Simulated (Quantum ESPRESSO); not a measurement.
# Calculated records

```
! title: How SrCd2P2 (P-3m1) screens a charge (Quantum ESPRESSO)
! method: Quantum ESPRESSO plane-wave DFT, PBEsol, GBRV 1.5 PBEsol potentials; DFPT dielectric tensors, Born charges and zone-centre modes of the host (and 1 further level or step)
! program: Quantum ESPRESSO 7.5
! settings of one run: pp set GBRV 1.5 PBEsol, k points 6x6x4 Gamma-centred, cutoff 544.228 eV, 26 bands, valence Cd: 12.0, P: 5.0, Sr: 10.0 e, potential kinds Cd: us, P: us, Sr: us, cell from relaxed with Quantum ESPRESSO at this level in an earlier run
! cost: 2 runs, 32 min in all on 4 MPI ranks of Intel Xeon Platinum 8259CL at 2.50GHz (Skylake/Cascade Lake), shared host (the runs of this entry)
! electronic dielectric constant, mean: 15.68
! static dielectric constant, mean: 25.11
! lowest optical mode: 72 cm⁻¹
! highest optical mode without the long-range field: 256 cm⁻¹
CELL_PARAMETERS angstrom
4.31115 0.00000 0.00000
-2.15557 3.73357 0.00000
0.00000 0.00000 7.18403
ATOMIC_POSITIONS crystal
Sr 0.00000 0.00000 0.00000
Cd 0.33333 0.66667 0.63527
Cd 0.66667 0.33333 0.36473
P 0.66667 0.33333 0.74825
P 0.33333 0.66667 0.25175
```

[Logs are printed without paths, hosts, clocks, repeated set-up lines and the standing remarks that a program may print on its own settings, such as how far it seeks lower states.]

[Hosts, paths, dates, database ids (printed as entryN), source tags and the programs' standing remarks are cut or masked in the printed files.]
